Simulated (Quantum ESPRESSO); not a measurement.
# CdF2 (Fm-3m): cell and dielectric tensors by ph.x

Aim: the relaxed cell of CdF2 (Fm-3m) and its electronic and static dielectric tensors, which screen a charged defect from its periodic copies.

Method: Quantum ESPRESSO plane-wave DFT, PBEsol, GBRV 1.5 PBEsol potentials, in Quantum ESPRESSO 7.5.

## 1. The structure

Symmetry: Fm-3m, No. 225, cubic system. The conventional cell has a = 5.401 Å, b = 5.401 Å, c = 5.401 Å, α = 90.00°, β = 90.00°, γ = 90.00°. Cd has 8 F at 2.34 Å nearest. Nearest to F lie 4 Cd at 2.34 Å. Farther neighbours and most contacts between anions are not listed.

## 2. Relaxing cell and atoms

Linear response needs a structure at rest, so cell and atoms are relaxed first, and a last SCF run takes the basis of the final cell.

File pw.in:

```
&CONTROL
  calculation = 'vc-relax'
  prefix = 'pwscf'
  outdir = './tmp'
  pseudo_dir = './pseudo'
  tprnfor = .true.
  tstress = .true.
  disk_io = 'low'
  nstep = 70
  forc_conv_thr = 0.00019
  etot_conv_thr = 0.0001
/
&SYSTEM
  ibrav = 0
  nat = 3
  ntyp = 2
  ecutwfc = 40
  ecutrho = 324
  nbnd = 17
  occupations = 'fixed'
/
&ELECTRONS
  conv_thr = 3d-09
  electron_maxstep = 100
  mixing_beta = 0.5
/
&IONS
  ion_dynamics = 'bfgs'
/
&CELL
  press_conv_thr = 0.3
/
ATOMIC_SPECIES
Cd   112.4140 cd_pbesol_v1.uspp.F.UPF
F     18.9984 f_pbesol_v1.4.uspp.F.UPF
CELL_PARAMETERS angstrom
   0.0000000000    2.7005189000    2.7005189000
   2.7005189000    0.0000000000    2.7005189000
   2.7005189000    2.7005189000    0.0000000000
ATOMIC_POSITIONS crystal
Cd     0.0000000000    0.0000000000    0.0000000000
F      0.2500000000    0.2500000000    0.2500000000
F      0.7500000000    0.7500000000    0.7500000000
K_POINTS automatic
8 8 8 0 0 0
```

Started as:

```sh
OMP_NUM_THREADS=1 mpirun -n 4 pw.x -nk 4 -in pw.in > pw.out
```

What it wrote:

```text
[shortened: banners, details of potentials and solvers, and blank lines are left out]
     Message from routine setup:
     using ibrav=0 with symmetry is DISCOURAGED, use correct ibrav instead
     K-points division:     npool     =       4
     G-vector sticks info
     bravais-lattice index     =            0
     lattice parameter (alat)  =       7.2171  a.u.
     unit-cell volume          =     265.8081 (a.u.)^3
     number of atoms/cell      =            3
     number of atomic types    =            2
     number of electrons       =        26.00
     number of Kohn-Sham states=           17
     kinetic-energy cutoff     =      40.0000  Ry
     charge density cutoff     =     324.0000  Ry
     scf convergence threshold =      3.0E-09
     mixing beta               =       0.5000
     number of iterations used =            8  plain     mixing
     energy convergence thresh.=      1.0E-04
     force convergence thresh. =      1.9E-04
     press convergence thresh. =      3.0E-01
     Exchange-correlation= SLA  PW   PSX  PSC
                           (   1   4  10   8   0   0   0)
     nstep                     =           70
     crystal axes: (cart. coord. in units of alat)
               a(1) = (   0.000000   0.707107   0.707107 )
               a(2) = (   0.707107   0.000000   0.707107 )
               a(3) = (   0.707107   0.707107   0.000000 )
     PseudoPot. # 1 for Cd read from file:
     cd_pbesol_v1.uspp.F.UPF
     Pseudo is Ultrasoft + core correction, Zval = 12.0
[...]
PseudoPot. # 2 for F  read from file:
     f_pbesol_v1.4.uspp.F.UPF
     Pseudo is Ultrasoft, Zval =  7.0
     atomic species   valence    mass     pseudopotential
     Cd               12.00   112.41400     Cd( 1.00)
     F                 7.00    18.99840     F ( 1.00)
     48 Sym. Ops., with inversion, found
     site n.     atom                  positions (alat units)
         1        Cd     tau(   1) = (   0.0000000   0.0000000   0.0000000  )
         2        F      tau(   2) = (   0.3535534   0.3535534   0.3535534  )
[...]
number of k points=    29
                       cart. coord. in units 2pi/alat
        k(    1) = (   0.0000000   0.0000000   0.0000000), wk =   0.0039062
        k(    2) = (   0.0883883   0.0883883  -0.0883883), wk =   0.0312500
[...]
Dense  grid:    26229 G-vectors     FFT dimensions: (  45,  45,  45)
     Smooth grid:     9185 G-vectors     FFT dimensions: (  30,  30,  30)
     Check: negative core charge=   -0.000001
     starting charge      25.5000, renormalised to      26.0000
     Self-consistent Calculation
     iteration #  1     ecut=    40.00 Ry     beta= 0.50
     total energy              =    -211.64617523 Ry
     estimated scf accuracy    <       0.09341221 Ry
     iteration #  2     ecut=    40.00 Ry     beta= 0.50
[...]
total energy              =    -211.67137030 Ry
     estimated scf accuracy    <          4.5E-09 Ry
     iteration #  9     ecut=    40.00 Ry     beta= 0.50
[...]
k = 0.0000 0.0000 0.0000 (  1139 PWs)   bands (ev):
   -16.1347 -15.0239  -1.0348  -1.0348  -1.0348   0.1907   0.1907   3.5591
     3.5591   3.5591   4.0761   4.0761   4.0761   7.4246  16.9975  16.9975
[...]
k = 0.0884 0.0884-0.0884 (  1143 PWs)   bands (ev):
   -16.0849 -15.0672  -0.9759  -0.9759  -0.8702   0.1723   0.1723   3.0771
     3.4567   3.4567   3.9586   4.0837   4.0837   8.0156  16.2851  17.2274
[...]
[... the bands of further k-points are left out ...]
     highest occupied, lowest unoccupied level (ev):     4.5556    7.4246
!    total energy              =    -211.67137030 Ry
     estimated scf accuracy    <          1.6E-10 Ry
[...]
convergence has been achieved in   9 iterations
     Forces acting on atoms (cartesian axes, Ry/au):
     atom    1 type  1   force =     0.00000000   -0.00000000   -0.00000000
     atom    2 type  2   force =    -0.00000000   -0.00000000   -0.00000000
[...]
Total force =     0.000000     Total SCF correction =     0.000000
          total   stress  (Ry/bohr**3)                   (kbar)     P=      -10.89
  -0.00007403   0.00000000   0.00000000          -10.89        0.00        0.00
   0.00000000  -0.00007403   0.00000000            0.00      -10.89        0.00
[...]
number of scf cycles    =   1
     number of bfgs steps    =   0
     enthalpy           new  =    -211.6713703015 Ry
     new trust radius        =       0.0060349279 bohr
[...]
new unit-cell volume =    264.33499 a.u.^3 (    39.17040 Ang^3 )
[...]
CELL_PARAMETERS (angstrom)
   0.000000000   2.695520797   2.695520797
   2.695520797   0.000000000   2.695520797
[...]
ATOMIC_POSITIONS (crystal)
Cd              -0.0000000000        0.0000000000        0.0000000000
F                0.2500000000        0.2500000000        0.2500000000
[...]
Self-consistent Calculation
[...]
k = 0.0000 0.0000 0.0000 (  1139 PWs)   bands (ev):
[...]
k = 0.0887 0.0887-0.0887 (  1143 PWs)   bands (ev):
[...]
[... the bands of further k-points are left out ...]
     highest occupied, lowest unoccupied level (ev):     4.6801    7.5796
!    total energy              =    -211.67146219 Ry
[...]
convergence has been achieved in   6 iterations
     Forces acting on atoms (cartesian axes, Ry/au):
[...]
Total force =     0.000000     Total SCF correction =     0.000000
          total   stress  (Ry/bohr**3)                   (kbar)     P=       -0.22
[...]
bfgs converged in   3 scf cycles and   2 bfgs steps
[...]
End of BFGS Geometry Optimization
     Final enthalpy           =    -211.6714621871 Ry
[...]
new unit-cell volume =    263.38873 a.u.^3 (    39.03018 Ang^3 )
[...]
CELL_PARAMETERS (angstrom)
[...]
ATOMIC_POSITIONS (crystal)
[...]
Self-consistent Calculation
[...]
End of self-consistent calculation
          k = 0.0000 0.0000 0.0000 (  1139 PWs)   bands (ev):
   -16.0621 -14.9255  -0.9406  -0.9406  -0.9406   0.3254   0.3254   3.6596
     3.6596   3.6596   4.2125   4.2125   4.2125   7.5799  17.1631  17.1631
    17.1631
          k = 0.0887 0.0887-0.0887 (  1131 PWs)   bands (ev):
   -16.0112 -14.9699  -0.8802  -0.8802  -0.7721   0.3061   0.3061   3.1767
     3.5590   3.5590   4.0891   4.2171   4.2171   8.1743  16.4497  17.3970
    17.3970
     [... the bands of further k-points are left out ...]
     highest occupied, lowest unoccupied level (ev):     4.6800    7.5799
!    total energy              =    -211.67136118 Ry
[...]
The total energy is the sum of the following terms:
     one-electron contribution =     -59.91362337 Ry
     hartree contribution      =      51.82911224 Ry
     xc contribution           =     -57.57019764 Ry
     ewald contribution        =    -146.01665241 Ry
     convergence has been achieved in   9 iterations
     Forces acting on atoms (cartesian axes, Ry/au):
     atom    1 type  1   force =    -0.00000000    0.00000000   -0.00000000
     atom    2 type  2   force =    -0.00000000   -0.00000000    0.00000000
[...]
Total force =     0.000000     Total SCF correction =     0.000000
          total   stress  (Ry/bohr**3)                   (kbar)     P=       -0.97
  -0.00000656   0.00000000   0.00000000           -0.97        0.00        0.00
   0.00000000  -0.00000656   0.00000000            0.00       -0.97        0.00
[...]
JOB DONE.
```

Run time: 13 s. Hardware: 4 MPI ranks of Arm Neoverse V1, shared host; peak memory 0.32 GiB.

The volume goes from 39.39 to 39.03 Å³, a change of -0.9 %.

## 3. Response to a field and to displacements

After an SCF run on the relaxed cell, ph.x solves the response to a uniform field (electronic tensor, Born charges) and to each displacement at the zone centre; dynmat.x imposes the sum rule and adds the polar modes' share, which gives the static tensor.

File pw.in:

```
&CONTROL
  calculation = 'scf'
  prefix = 'pwscf'
  outdir = './tmp'
  pseudo_dir = './pseudo'
  tprnfor = .true.
  disk_io = 'low'
/
&SYSTEM
  ibrav = 0
  nat = 3
  ntyp = 2
  ecutwfc = 40
  ecutrho = 324
  nbnd = 17
  occupations = 'fixed'
/
&ELECTRONS
  conv_thr = 3d-09
  electron_maxstep = 100
  mixing_beta = 0.5
/
ATOMIC_SPECIES
Cd   112.4140 cd_pbesol_v1.uspp.F.UPF
F     18.9984 f_pbesol_v1.4.uspp.F.UPF
CELL_PARAMETERS angstrom
   0.0000000000    2.6923004872    2.6923004872
   2.6923004872    0.0000000000    2.6923004872
   2.6923004872    2.6923004872    0.0000000000
ATOMIC_POSITIONS crystal
Cd     0.0000000000    0.0000000000    0.0000000000
F      0.2500000000    0.2500000000    0.2500000000
F      0.7500000000    0.7500000000    0.7500000000
K_POINTS automatic
8 8 8 0 0 0
```

File ph.in:

```
dielectric tensors
&INPUTPH
  prefix = 'pwscf'
  outdir = './tmp'
  tr2_ph = 1d-15
  epsil = .true.
  trans = .true.
  fildyn = 'dyn'
  alpha_mix(1) = 0.5
/
0.0 0.0 0.0
```

File dynmat.in:

```
&INPUT
  fildyn = 'dyn'
  asr = 'crystal'
  lperm = .true.
/
```

Started as:

```sh
OMP_NUM_THREADS=1 mpirun -n 4 pw.x -nk 4 -in pw.in > pw.out
OMP_NUM_THREADS=1 mpirun -n 4 ph.x -nk 4 -in ph.in > ph.out
OMP_NUM_THREADS=1 dynmat.x -in dynmat.in > dynmat.out
```

What it wrote:

```text
[shortened: banners, details of potentials and solvers, and blank lines are left out]
[banner, memory and clock lines left out]
     ./tmp/pwscf.save/
     IMPORTANT: XC functional enforced from input :
     Exchange-correlation= PBESOL
                           (   1   4  10   8   0   0   0)
     Any further DFT definition will be discarded
     Please, verify this is what you really want
     G-vector sticks info
     Check: negative core charge=   -0.000001
     Number and degeneracy of irreps per q-point
       N         xq(1)         xq(2)         xq(3)   N irreps
       1   0.000000000   0.000000000   0.000000000       3
        3   3   3
     Calculation of q =    0.0000000   0.0000000   0.0000000
     dielectric tensors
     bravais-lattice index     =            0
     lattice parameter (alat)  =       7.1951  a.u.
     unit-cell volume          =     263.3887 (a.u.)^3
     number of atoms/cell      =            3
     number of atomic types    =            2
     kinetic-energy cut-off    =      40.0000  Ry
     charge density cut-off    =     324.0000  Ry
     convergence threshold     =      1.0E-15
     beta                      =       0.5000
     number of iterations used =            4
     Exchange-correlation= PBESOL
                           (   1   4  10   8   0   0   0)
     crystal axes: (cart. coord. in units of alat)
               a(1) = (  0.0000  0.7071  0.7071 )
               a(2) = (  0.7071  0.0000  0.7071 )
               a(3) = (  0.7071  0.7071  0.0000 )
     Atoms inside the unit cell:
     site n.  atom      mass           positions (alat units)
        1  Cd    112.4140   tau(    1) = (    0.00000    0.00000    0.00000  )
        2  F      18.9984   tau(    2) = (    0.35355    0.35355    0.35355  )
        3  F      18.9984   tau(    3) = (    1.06066    1.06066    1.06066  )
     Computing dynamical matrix for
                    q = (   0.0000000   0.0000000   0.0000000 )
     49 Sym.Ops. (with q -> -q+G )
     G cutoff =  424.8739  (  25893 G-vectors)     FFT grid: ( 45, 45, 45)
     G cutoff =  209.8143  (   9089 G-vectors)  smooth grid: ( 30, 30, 30)
     number of k points=    29
                       cart. coord. in units 2pi/alat
        k(    1) = (   0.0000000   0.0000000   0.0000000), wk =   0.0039062
        k(    2) = (   0.0883883   0.0883883  -0.0883883), wk =   0.0312500
[...]
PseudoPot. # 1 for Cd read from file:
     cd_pbesol_v1.uspp.F.UPF
     Pseudo is Ultrasoft + core correction, Zval = 12.0
[...]
PseudoPot. # 2 for F  read from file:
     f_pbesol_v1.4.uspp.F.UPF
     Pseudo is Ultrasoft, Zval =  7.0
     Mode symmetry, O_h (m-3m)  point group:
     Electric field:
     Dielectric constant
     Born effective charges as d Force / d E
     Atomic displacements:
     There are    3 irreducible representations
     Representation     1      3 modes -  To be done
     Representation     2      3 modes -  To be done
     Representation     3      3 modes -  To be done
     Alpha used in Ewald sum =   2.8000
     Electric Fields Calculation
      thresh= 1.000E-02 alpha_mix =  0.500 |ddv_scf|^2 =  1.883E-08
      thresh= 1.372E-05 alpha_mix =  0.500 |ddv_scf|^2 =  1.474E-09
      thresh= 3.839E-06 alpha_mix =  0.500 |ddv_scf|^2 =  1.922E-10
      thresh= 1.386E-06 alpha_mix =  0.500 |ddv_scf|^2 =  5.583E-12
      thresh= 2.363E-07 alpha_mix =  0.500 |ddv_scf|^2 =  4.451E-14
      thresh= 2.110E-08 alpha_mix =  0.500 |ddv_scf|^2 =  1.592E-15
      thresh= 3.989E-09 alpha_mix =  0.500 |ddv_scf|^2 =  1.441E-16
     End of electric fields calculation
          Dielectric constant in cartesian axis
          (       2.895938676       0.000000000       0.000000000 )
          (       0.000000000       2.895938676       0.000000000 )
          (       0.000000000       0.000000000       2.895938676 )
          Effective charges (d Force / dE) in cartesian axis without acoustic sum rule applied (asr)
           atom    1  Cd    Mean Z*:        2.46714
[...]
0.01851        0.00000        0.00000
              0.00000        0.01851       -0.00000
[...]
Effective charges (d Force / dE) in cartesian axis with asr applied:
           atom    1  Cd    Mean Z*:        2.46097
      E*x (        2.46097       -0.00000       -0.00000 )
      E*y (       -0.00000        2.46097       -0.00000 )
      E*z (       -0.00000       -0.00000        2.46097 )
           atom    2  F     Mean Z*:       -1.23049
      E*x (       -1.23049       -0.00000       -0.00000 )
      E*y (       -0.00000       -1.23049        0.00000 )
      E*z (       -0.00000        0.00000       -1.23049 )
           atom    3  F     Mean Z*:       -1.23049
      E*x (       -1.23049        0.00000        0.00000 )
      E*y (        0.00000       -1.23049       -0.00000 )
      E*z (        0.00000        0.00000       -1.23049 )
     Representation #   1 modes #   1   2   3
     Self-consistent Calculation
[...]
Self-consistent Calculation
      thresh= 1.000E-02 alpha_mix =  0.500 |ddv_scf|^2 =  1.138E-06
      thresh= 1.067E-04 alpha_mix =  0.500 |ddv_scf|^2 =  1.135E-08
      thresh= 1.066E-05 alpha_mix =  0.500 |ddv_scf|^2 =  4.661E-10
      thresh= 2.159E-06 alpha_mix =  0.500 |ddv_scf|^2 =  6.051E-12
      thresh= 2.460E-07 alpha_mix =  0.500 |ddv_scf|^2 =  2.727E-14
      thresh= 1.651E-08 alpha_mix =  0.500 |ddv_scf|^2 =  2.484E-15
      thresh= 4.984E-09 alpha_mix =  0.500 |ddv_scf|^2 =  1.741E-17
     End of self-consistent calculation
     Convergence has been achieved
     Number of q in the star =    1
     List of q in the star:
          1   0.000000000   0.000000000   0.000000000
          Dielectric constant in cartesian axis
          (       2.895938676       0.000000000       0.000000000 )
          (       0.000000000       2.895938676       0.000000000 )
          (       0.000000000       0.000000000       2.895938676 )
          Effective charges (d Force / dE) in cartesian axis without acoustic sum rule applied (asr)
           atom    1  Cd    Mean Z*:        2.46714
      Ex  (        2.46714       -0.00000       -0.00000 )
      Ey  (       -0.00000        2.46714       -0.00000 )
      Ez  (       -0.00000       -0.00000        2.46714 )
           atom    2  F     Mean Z*:       -1.22432
      Ex  (       -1.22432       -0.00000       -0.00000 )
      Ey  (       -0.00000       -1.22432        0.00000 )
      Ez  (       -0.00000        0.00000       -1.22432 )
           atom    3  F     Mean Z*:       -1.22432
      Ex  (       -1.22432        0.00000        0.00000 )
      Ey  (        0.00000       -1.22432       -0.00000 )
      Ez  (        0.00000        0.00000       -1.22432 )
          Effective charges Sum: Mean:        0.01851
              0.01851        0.00000        0.00000
              0.00000        0.01851       -0.00000
[...]
Effective charges (d Force / dE) in cartesian axis with asr applied:
           atom    1  Cd    Mean Z*:        2.46097
      E*x (        2.46097       -0.00000       -0.00000 )
      E*y (       -0.00000        2.46097       -0.00000 )
      E*z (       -0.00000       -0.00000        2.46097 )
           atom    2  F     Mean Z*:       -1.23049
      E*x (       -1.23049       -0.00000       -0.00000 )
      E*y (       -0.00000       -1.23049        0.00000 )
      E*z (       -0.00000        0.00000       -1.23049 )
           atom    3  F     Mean Z*:       -1.23049
      E*x (       -1.23049        0.00000        0.00000 )
      E*y (        0.00000       -1.23049       -0.00000 )
      E*z (        0.00000        0.00000       -1.23049 )
     Diagonalizing the dynamical matrix
     q = (    0.000000000   0.000000000   0.000000000 )
 **************************************************************************
     freq (    1) =       0.257418 [THz] =       8.586531 [cm-1]
     freq (    2) =       0.257418 [THz] =       8.586531 [cm-1]
     freq (    3) =       0.257418 [THz] =       8.586531 [cm-1]
     freq (    4) =       6.633515 [THz] =     221.270258 [cm-1]
     freq (    5) =       6.633515 [THz] =     221.270258 [cm-1]
     freq (    6) =       6.633515 [THz] =     221.270258 [cm-1]
     freq (    7) =       9.106477 [THz] =     303.759363 [cm-1]
     freq (    8) =       9.106477 [THz] =     303.759363 [cm-1]
     freq (    9) =       9.106477 [THz] =     303.759363 [cm-1]
 **************************************************************************
     Mode symmetry, O_h (m-3m)  point group:
     freq (   1-   3) =          8.6  [cm-1]   --> T_1u G_15  G_4- I
     freq (   4-   6) =        221.3  [cm-1]   --> T_1u G_15  G_4- I
     freq (   7-   9) =        303.8  [cm-1]   --> T_2g G_25' G_5+ R
     INITIALIZATION:
     DIELECTRIC CONSTANT AND EFFECTIVE CHARGES:
     DYNAMICAL MATRIX:
      Additional routines
```

It took 1.7 min on 4 MPI ranks; peak memory 0.44 GiB.

dynmat.x ends with

```
# mode   [cm-1]    [THz]      IR
    1     -0.00   -0.0000    0.0000
    2      0.00    0.0000    0.0000
    3      0.00    0.0000    0.0000
    4    221.41    6.6376    4.9203
    5    221.41    6.6376    4.9203
    6    221.41    6.6376    4.9203
    7    303.76    9.1065    0.0000
    8    303.76    9.1065    0.0000
    9    303.76    9.1065    0.0000

Electronic dielectric permittivity tensor (relative, adimensional)
         2.895939    0.000000    0.000000
         0.000000    2.895939    0.000000
         0.000000    0.000000    2.895939

 ... with zone-center polar mode contributions
         8.380861    0.000000   -0.000000
         0.000000    8.380861    0.000000
        -0.000000    0.000000    8.380861
```

Electronic dielectric tensor:

```
2.90 0.00 0.00
0.00 2.90 0.00
0.00 0.00 2.90
```

Static dielectric tensor:

```
8.38 0.00 0.00
0.00 8.38 0.00
0.00 0.00 8.38
```

Optical modes at the zone centre without the long-range field (cm⁻¹): 221, 221, 221, 304, 304, 304.

## 4. Outcome

* electronic dielectric constant, mean: 2.90
* static dielectric constant, mean: 8.38
* lowest optical mode: 221 cm⁻¹
* highest optical mode without the long-range field: 304 cm⁻¹

In words: The electrons alone screen by 2.90 on average and the ions raise this to 8.38, so the ions give 65 % of the static constant. All optical modes are real, so the cell is stable against zone-centre distortions; other wavevectors weren't tested. A semilocal functional tends to give too large an electronic constant, the mesh wasn't converged for it, and all is harmonic and at 0 K.

[Logs are printed without paths, hosts, clocks, repeated set-up lines and the standing remarks that a program may print on its own settings, such as how far it seeks lower states.]

[Hosts, paths, dates, database ids (printed as entryN), source tags and the programs' standing remarks are cut or masked in the printed files.]
